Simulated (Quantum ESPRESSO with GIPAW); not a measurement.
# 17O and 181Ta NMR of Ta2O5, calculated

Wanted: NMR shieldings for each site of Ta2O5.

Method: DFT, PBEsol, plane-wave PAW (pslibrary 1.0.0 recipes), scalar-relativistic, GIPAW; a patched development version of the program, in Quantum ESPRESSO with GIPAW 8.0dev (patched build).

## 1. Starting point

The structure is triclinic, space group P-1 (No. 2). Conventional cell: a = 3.401 Å, b = 3.860 Å, c = 8.212 Å, α = 90.75°, β = 94.89°, γ = 90.12°. Nearest to Ta lie 5 O at 1.85 to 1.97 Å. Nearest to O lie 2 Ta at 1.89 Å. Nearest to O lie 2 Ta at 1.85 to 1.97 Å. Nearest to O lie 2 Ta at 1.94 Å. Farther neighbours and most contacts between anions are not listed. That group holds within 0.01 Å; judged at 0.001 Å it is P1 (No. 1).

This structure had its atoms relaxed beforehand (DFT, PBEsol, plane-wave PAW (pslibrary 1.0.0 recipes), Quantum ESPRESSO with GIPAW), starting from the database entry, since shieldings follow bond lengths closely.

## 2. The SCF step

The shielding is a linear response of the occupied states, which this run provides. It is converged far beyond what an energy needs, since the response uses the wavefunctions themselves. No empty states are asked for: the response is solved without them. The mesh has a spacing of 0.28 Å⁻¹ at most. The PAW files were made with ld1.x from the pslibrary 1.0.0 recipes, with GIPAW reconstruction switched on.

Contents of scf.in:

```
&control
  calculation = 'scf'
  prefix = 'x'
  outdir = './tmp/'
  pseudo_dir = './'
/
&system
  ibrav = 0
  nat = 7
  ntyp = 2
  ecutwfc = 55
  ecutrho = 330
  nbnd = 28
/
&electrons
  conv_thr = 1.0d-10
  mixing_beta = 0.7
  electron_maxstep = 100
/
ATOMIC_SPECIES
  Ta 180.948 Ta.pbesol-spn-kjpaw_psl.1.0.0-gipaw.UPF
  O 15.999 O.pbesol-n-kjpaw_psl.1.0.0-gipaw.UPF
CELL_PARAMETERS angstrom
  3.40078068 0.00000000 0.00000000
  -0.00806095 3.86024874 0.00000000
  -0.69986256 -0.10829022 8.18171182
ATOMIC_POSITIONS crystal
  Ta 0.54758047 0.99392983 0.53464559
  Ta 0.86379056 0.00622169 0.98822293
  O 0.70695363 -0.00008480 0.76132568
  O 1.00625619 0.99064119 0.42799186
  O 0.40471858 0.00932326 0.09477711
  O 0.49831932 0.49385118 0.54006229
  O 0.91238125 0.50611765 0.98297454
K_POINTS automatic
  7 6 3 0 0 0
```

Run with:

```console
$ mpirun -np 4 pw.x -nk 4 -in scf.in > scf.out
```

What it wrote:

```text
bravais-lattice index     =            0
     lattice parameter (alat)  =       6.4265  a.u.
     unit-cell volume          =     724.8276 (a.u.)^3
     number of atoms/cell      =            7
     number of atomic types    =            2
     number of electrons       =        56.00
     number of Kohn-Sham states=           28
     kinetic-energy cutoff     =      55.0000  Ry
     charge density cutoff     =     330.0000  Ry
     scf convergence threshold =      1.0E-10
     mixing beta               =       0.7000
     number of iterations used =            8  plain     mixing
     Exchange-correlation= SLA-PW-PSX-PSC
                           (   1   4  10   8   0   0   0)
[...]
Ta               13.00   180.94800     Ta( 1.00)
     O                 6.00    15.99900     O ( 1.00)

     No symmetry found
[...]
number of k points=    64
[...]
Dense  grid:    73349 G-vectors     FFT dimensions: (  40,  45,  90)

     Smooth grid:    39911 G-vectors     FFT dimensions: (  32,  36,  75)

     Check: negative core charge=   -0.000002

     Initial potential from superposition of free atoms

     starting charge      55.9985, renormalised to      56.0000
     Starting wfcs are   40 randomized atomic wfcs

     Self-consistent Calculation

     iteration #  1     ecut=    55.00 Ry     beta= 0.70
     Davidson diagonalization with overlap
     ethr =  1.00E-02,  avg # of iterations =  1.9

     total energy              =   -1640.39774360 Ry
     estimated scf accuracy    <       3.09990037 Ry

     iteration #  2     ecut=    55.00 Ry     beta= 0.70
     Davidson diagonalization with overlap
     ethr =  5.54E-03,  avg # of iterations =  8.8

     total energy              =   -1641.51641087 Ry
     estimated scf accuracy    <       5.09161836 Ry

     iteration #  3     ecut=    55.00 Ry     beta= 0.70
     Davidson diagonalization with overlap
     ethr =  5.54E-03,  avg # of iterations =  2.1

     total energy              =   -1641.11712219 Ry
     estimated scf accuracy    <       1.41966047 Ry

[...]
total energy              =   -1642.25818698 Ry
[...]
iteration # 62     ecut=    55.00 Ry     beta= 0.70
     Davidson diagonalization with overlap
     ethr =  5.57E-13,  avg # of iterations =  5.3

     total energy              =   -1642.25818698 Ry
     estimated scf accuracy    <          2.1E-10 Ry

     iteration # 63     ecut=    55.00 Ry     beta= 0.70
     Davidson diagonalization with overlap
     ethr =  3.69E-13,  avg # of iterations =  7.5

     End of self-consistent calculation
     [one-electron energies left out]

!    total energy              =   -1642.25818698 Ry
     total all-electron energy =    -63152.001109 Ry
     estimated scf accuracy    <          7.4E-11 Ry

     The total energy is the sum of the following terms:
     one-electron contribution =    -205.33301675 Ry
     hartree contribution      =     127.47285662 Ry
     xc contribution           =    -117.57502240 Ry
     ewald contribution        =    -239.30535005 Ry
     one-center paw contrib.   =   -1207.51765441 Ry

     convergence has been achieved in  63 iterations
[...]
JOB DONE.
```

The job ended after 5.4 min (4 MPI ranks of Arm Neoverse V1, shared host; peak memory 0.76 GiB).

It converged in 63 cycles to an estimated accuracy of 7e-11 Ry, on 64 irreducible k-points.

## 3. Magnetic response

The job finds the current that a weak uniform field induces (applied as a long wave, q_gipaw) and the field that this current makes at each nucleus. On atoms with p or d valence electrons much of the paramagnetic part arises close to the nucleus, where the PAW partial waves rebuild the true states. pawproj makes the reconstruction use the PAW data sets' own projectors.

Contents of nmr.in:

```
&inputgipaw
  job = 'nmr'
  prefix = 'x'
  tmp_dir = './tmp/'
  restart_mode = 'from_scratch'
  verbosity = 'low'
  q_gipaw = 0.01
  spline_ps = .true.
  conv_threshold = 1.0d-11
  use_nmr_macroscopic_shape = .false.
  pawproj(1) = .true.
  pawproj(2) = .true.
/
```

Run with:

```console
$ mpirun -np 4 gipaw.x -in nmr.in > nmr.out
```

What it wrote:

```text
[banner, memory and clock lines left out]
[a note of our patched build left out]

     Parallelizing q-star over 1 images

     IMPORTANT: XC functional enforced from input :
     Exchange-correlation= PBESOL
                           (   1   4  10   8   0   0   0)
     Any further DFT definition will be discarded
     Please, verify this is what you really want

     Check: negative core charge=   -0.000002
[...]
alpha_pv=    135.1459 eV

     spline_ps is .false., expect some extrapolation errors

     q-space interpolation up to    66.00 Rydberg

     GIPAW job: nmr
     NMR macroscopic correction: no
[...]
Computing the magnetic susceptibility     isolve=0    ethr=  0.1000E-10
     Starting from scratch
     k-point #    1 of    64      pool #  1    cpu time:       1.2
[...]
End of magnetic susceptibility calculation

     f-sum rule (1st term):
           -59.0991         -0.0002         -0.0029
            -0.0002        -59.0248          0.0001
            -0.0031          0.0001        -59.1252

     f-sum rule (2nd term):
            -1.5470          0.0002          0.0029
             0.0002         -1.5882         -0.0001
             0.0031         -0.0001         -1.5183

     f-sum rule (should be   -60.6412):
           -60.6461         -0.0001          0.0000
            -0.0001        -60.6130          0.0000
             0.0000          0.0000        -60.6436

[... susceptibilities left out ...]
     Contributions to the NMR chemical shifts: -------------------------------

     Macroscopic shape contribution in ppm:                    0.00
             0.0000          0.0000          0.0000
             0.0000          0.0000          0.0000
             0.0000          0.0000          0.0000

     Core contribution in ppm:

     Atom  1  Ta  pos: (  0.435197  1.111192  1.286268)  core sigma:        9173.71
     Atom  2  Ta  pos: (  0.660405 -0.024405  2.377500)  core sigma:        9173.71
     Atom  3  O   pos: (  0.550277 -0.024339  1.831623)  core sigma:         270.50
     Atom  4  O   pos: (  0.915830  1.110855  1.029677)  core sigma:         270.50
     Atom  5  O   pos: (  0.385192  0.007565  0.228018)  core sigma:         270.50
     Atom  6  O   pos: (  0.386007  0.543377  1.299300)  core sigma:         270.50
     Atom  7  O   pos: (  0.708891  0.543197  2.364873)  core sigma:         270.50

     Bare contribution in ppm:

     Atom  1  Ta  pos: (  0.435197  1.111192  1.286268)  bare sigma:         -14.69
[...]
Atom  2  Ta  pos: (  0.660405 -0.024405  2.377500)  bare sigma:         -14.70
[...]
Atom  3  O   pos: (  0.550277 -0.024339  1.831623)  bare sigma:         -41.37
[...]
Atom  4  O   pos: (  0.915830  1.110855  1.029677)  bare sigma:         -62.61
[...]
Atom  5  O   pos: (  0.385192  0.007565  0.228018)  bare sigma:         -62.52
[...]
Atom  6  O   pos: (  0.386007  0.543377  1.299300)  bare sigma:         -68.72
[...]
Atom  7  O   pos: (  0.708891  0.543197  2.364873)  bare sigma:         -68.80
[...]
Diamagnetic contribution in ppm:

     Atom  1  Ta  pos: (  0.435197  1.111192  1.286268)  dia sigma:         -73.53
[...]
Atom  2  Ta  pos: (  0.660405 -0.024405  2.377500)  dia sigma:         -73.53
[...]
Atom  3  O   pos: (  0.550277 -0.024339  1.831623)  dia sigma:          17.79
[...]
Atom  4  O   pos: (  0.915830  1.110855  1.029677)  dia sigma:          17.56
[...]
Atom  5  O   pos: (  0.385192  0.007565  0.228018)  dia sigma:          17.56
[...]
Atom  6  O   pos: (  0.386007  0.543377  1.299300)  dia sigma:          17.59
[...]
Atom  7  O   pos: (  0.708891  0.543197  2.364873)  dia sigma:          17.59
[...]
Paramagnetic contribution in ppm:

     Atom  1  Ta  pos: (  0.435197  1.111192  1.286268)  para sigma:       -8245.94
[...]
Atom  2  Ta  pos: (  0.660405 -0.024405  2.377500)  para sigma:       -8248.19
[...]
Atom  3  O   pos: (  0.550277 -0.024339  1.831623)  para sigma:        -162.37
[...]
Atom  4  O   pos: (  0.915830  1.110855  1.029677)  para sigma:        -218.26
[...]
Atom  5  O   pos: (  0.385192  0.007565  0.228018)  para sigma:        -218.06
[...]
Atom  6  O   pos: (  0.386007  0.543377  1.299300)  para sigma:        -231.40
[...]
Atom  7  O   pos: (  0.708891  0.543197  2.364873)  para sigma:        -231.61
[...]
Paramagnetic US occ-occ contribution in ppm:

     Atom  1  Ta  pos: (  0.435197  1.111192  1.286268)  para_oo sigma:         -51.26
[...]
Atom  2  Ta  pos: (  0.660405 -0.024405  2.377500)  para_oo sigma:         -51.29
[...]
Atom  3  O   pos: (  0.550277 -0.024339  1.831623)  para_oo sigma:           0.29
[...]
Atom  4  O   pos: (  0.915830  1.110855  1.029677)  para_oo sigma:           0.42
[...]
Atom  5  O   pos: (  0.385192  0.007565  0.228018)  para_oo sigma:           0.42
[...]
Atom  6  O   pos: (  0.386007  0.543377  1.299300)  para_oo sigma:           1.21
[...]
Atom  7  O   pos: (  0.708891  0.543197  2.364873)  para_oo sigma:           1.21
[...]
Paramagnetic US L_R Q_R contribution in ppm:

     Atom  1  Ta  pos: (  0.435197  1.111192  1.286268)  para_lq sigma:        2185.47
[...]
Atom  2  Ta  pos: (  0.660405 -0.024405  2.377500)  para_lq sigma:        2185.29
[...]
Atom  3  O   pos: (  0.550277 -0.024339  1.831623)  para_lq sigma:        -211.93
[...]
Atom  4  O   pos: (  0.915830  1.110855  1.029677)  para_lq sigma:        -212.09
[...]
Atom  5  O   pos: (  0.385192  0.007565  0.228018)  para_lq sigma:        -212.09
[...]
Atom  6  O   pos: (  0.386007  0.543377  1.299300)  para_lq sigma:        -211.23
[...]
Atom  7  O   pos: (  0.708891  0.543197  2.364873)  para_lq sigma:        -211.21
[...]
Total NMR chemical shifts in ppm: ---------------------------------------
     (adopting the Simpson convention for anisotropy and asymmetry)-----------

     Atom  1  Ta  pos: (  0.435197  1.111192  1.286268)  Total sigma:        2973.77
          3359.9645         -2.6081       -323.8464
            -3.9044       2672.3154          0.4340
          -258.9660          0.0659       2889.0240

     Ta      1    anisotropy:    788.08    eta:    0.1477
[...]
Atom  2  Ta  pos: (  0.660405 -0.024405  2.377500)  Total sigma:        2971.29
          3359.0111         -2.4589       -319.9295
            -3.1336       2664.5346          0.3170
          -255.5253         -0.0013       2890.3228

     Ta      2    anisotropy:    786.71    eta:    0.1698
[...]
Atom  3  O   pos: (  0.550277 -0.024339  1.831623)  Total sigma:        -127.09
          -265.7914          0.7784         79.0200
             0.6972       -204.0665          0.2810
            86.8493         -0.2124         88.5739

     O       3    anisotropy:    351.18    eta:    0.3425
[...]
Atom  4  O   pos: (  0.915830  1.110855  1.029677)  Total sigma:        -204.48
             5.6881          0.4882        -83.9144
             0.6002       -379.5805          0.0115
          -105.2581         -0.0414       -239.5490

     O       4    anisotropy:    363.62    eta:    0.4447
[...]
Atom  5  O   pos: (  0.385192  0.007565  0.228018)  Total sigma:        -204.19
             5.8991          0.4833        -82.7056
             0.5716       -378.8591          0.0316
          -103.7459         -0.1640       -239.6002

     O       5    anisotropy:    362.21    eta:    0.4467
[...]
Atom  6  O   pos: (  0.386007  0.543377  1.299300)  Total sigma:        -222.05
          -411.4552         -0.8750         12.2341
            -0.8587         82.3776          0.0711
            41.2691          0.3709       -337.0803

     O       6    anisotropy:    456.65    eta:    0.3010
[...]
Atom  7  O   pos: (  0.708891  0.543197  2.364873)  Total sigma:        -222.31
          -411.4684         -0.5180         11.9122
            -0.6404         82.4488         -0.0053
            40.9647          0.4559       -337.9054

     O       7    anisotropy:    457.14    eta:    0.2973
[...]
```

Wall time 30 min (4 MPI ranks); peak memory 0.41 GiB.

The f-sum rule is met to 0.028 of 60.6 (0.05 %). Converged shieldings require that this miss be small, but a small miss does not prove them.

From the symmetric part of each tensor, with principal values σ11 ≤ σ22 ≤ σ33: σ_iso is their mean, the span is σ33 − σ11 and the skew 3(σ_iso − σ22)/span. (gipaw.x prints an anisotropy in another convention.)

```csv
site,atom no.,atoms in cell,σ_iso (ppm),span (ppm),skew
Ta(1),1,1,2974,827,0.81
Ta(2),2,1,2971,831,0.79
O(1),3,1,-127.1,391.3,0.59
O(2),4,1,-204.5,417.5,0.48
O(3),5,1,-204.2,416.1,0.48
O(4),6,1,-222.1,502.5,0.64
O(5),7,1,-222.3,502.4,0.64
```

The macroscopic shape term is switched off. For a spherical sample the valence susceptibility of this run would add about 2 ppm to every site, a rough estimate, since the susceptibility converges slowly and lacks part of the PAW terms. Differences within the crystal don't depend on it, but shieldings of different compounds can't be compared to better than a few ppm without it.

In this run the largest span among the lighter atoms is that of O(4) (site symmetry 1), with principal values -420.1, -328.5 and 82.4 ppm.

How the isotropic values are made up (ppm). The core part is that of the free atom's core; bare is the current of the smooth valence states; the last two are what the PAW spheres add to the diamagnetic and the paramagnetic current:

```csv
site,core,bare,"reconstruction, dia","reconstruction, para"
Ta(1),9173.7,-14.7,-73.5,-6111.7
Ta(2),9173.7,-14.7,-73.5,-6114.2
O(1),270.5,-41.4,17.8,-374.0
O(2),270.5,-62.6,17.6,-429.9
O(3),270.5,-62.5,17.6,-429.7
O(4),270.5,-68.7,17.6,-441.4
O(5),270.5,-68.8,17.6,-441.6
```

17O and 181Ta also have a quadrupolar coupling here. It is not given: on PAW files the efg job of this gipaw.x leaves out the augmentation charge of neighbouring atoms and can miss by tens of per cent.

## 4. Sites, surroundings and shifts

Covalently bonded atoms count as neighbours within 1.18 times the sum of their radii. Otherwise a cation's neighbours lie within 1.2 times its shortest bond (1.3 for large cations, each anion's radius taken off where they differ), and an anion's are the cations that count it.

```csv
site,atom no.,atoms in cell,surroundings,bonds (Å),σ_iso (ppm)
Ta(1),1,1,TaO5,1.85 to 1.97,2974
Ta(2),2,1,TaO5,1.85 to 1.97,2971
O(1),3,1,bound to Ta2,1.894,-127.1
O(2),4,1,bound to Ta2,1.85 to 1.97,-204.5
O(3),5,1,bound to Ta2,1.85 to 1.97,-204.2
O(4),6,1,bound to Ta2,1.938,-222.1
O(5),7,1,bound to Ta2,1.938,-222.3
```

The 2 Ta sites spread over 2 ppm in shielding, from Ta(2) (least shielded) to Ta(1). The 5 O sites spread over 95.2 ppm in shielding, from O(5) (least shielded) to O(1).

## 5. What came out

| Property | Result |
| --- | --- |
| 17O shielding without shape term | -222.3, -222.1, -204.5, -204.2, -127.1 ppm |
| 181Ta shielding without shape term | 2971, 2974 ppm |

17O has 5 sites, in the ratio 1:1:1:1:1: O(5) (bound to Ta2) at a shielding of -222.3, O(4) (bound to Ta2) at a shielding of -222.1, O(2) (bound to Ta2) at a shielding of -204.5, O(3) (bound to Ta2) at a shielding of -204.2 and O(1) (bound to Ta2) at a shielding of -127.1 ppm, shape term left out. A shift needs a reference, δ = σ_ref − σ, fixed on measured compounds; for 17O of this kind at this level too few were at hand, or they scattered too widely about a line, so none is given. No sound run at another cutoff or mesh is at hand, so convergence rests on the f-sum rule and on experience with these files. Spin-orbit coupling is missing, which matters for Ta and for the light atoms bound to such centres. The scalar-relativistic files are used with non-relativistic response operators, which weighs most on the heavy atoms' own shieldings. This build of gipaw.x prints that it is not audited and that its numbers are no references by themselves. It also reports spline_ps as false although the input sets it; why was not traced.

[Banner, clock, file and message-heading lines were taken out of the pw.x and gipaw.x logs.]

[Logs are printed without paths, hosts, clocks, repeated set-up lines and the standing remarks that a program may print on its own settings, such as how far it seeks lower states.]

[Hosts, paths, dates, database ids (printed as entryN), source tags and the programs' standing remarks are cut or masked in the printed files.]

[Where no reference line passes its bar on scatter, no shift is given, so a measured shift of this compound may stand uncompared.]
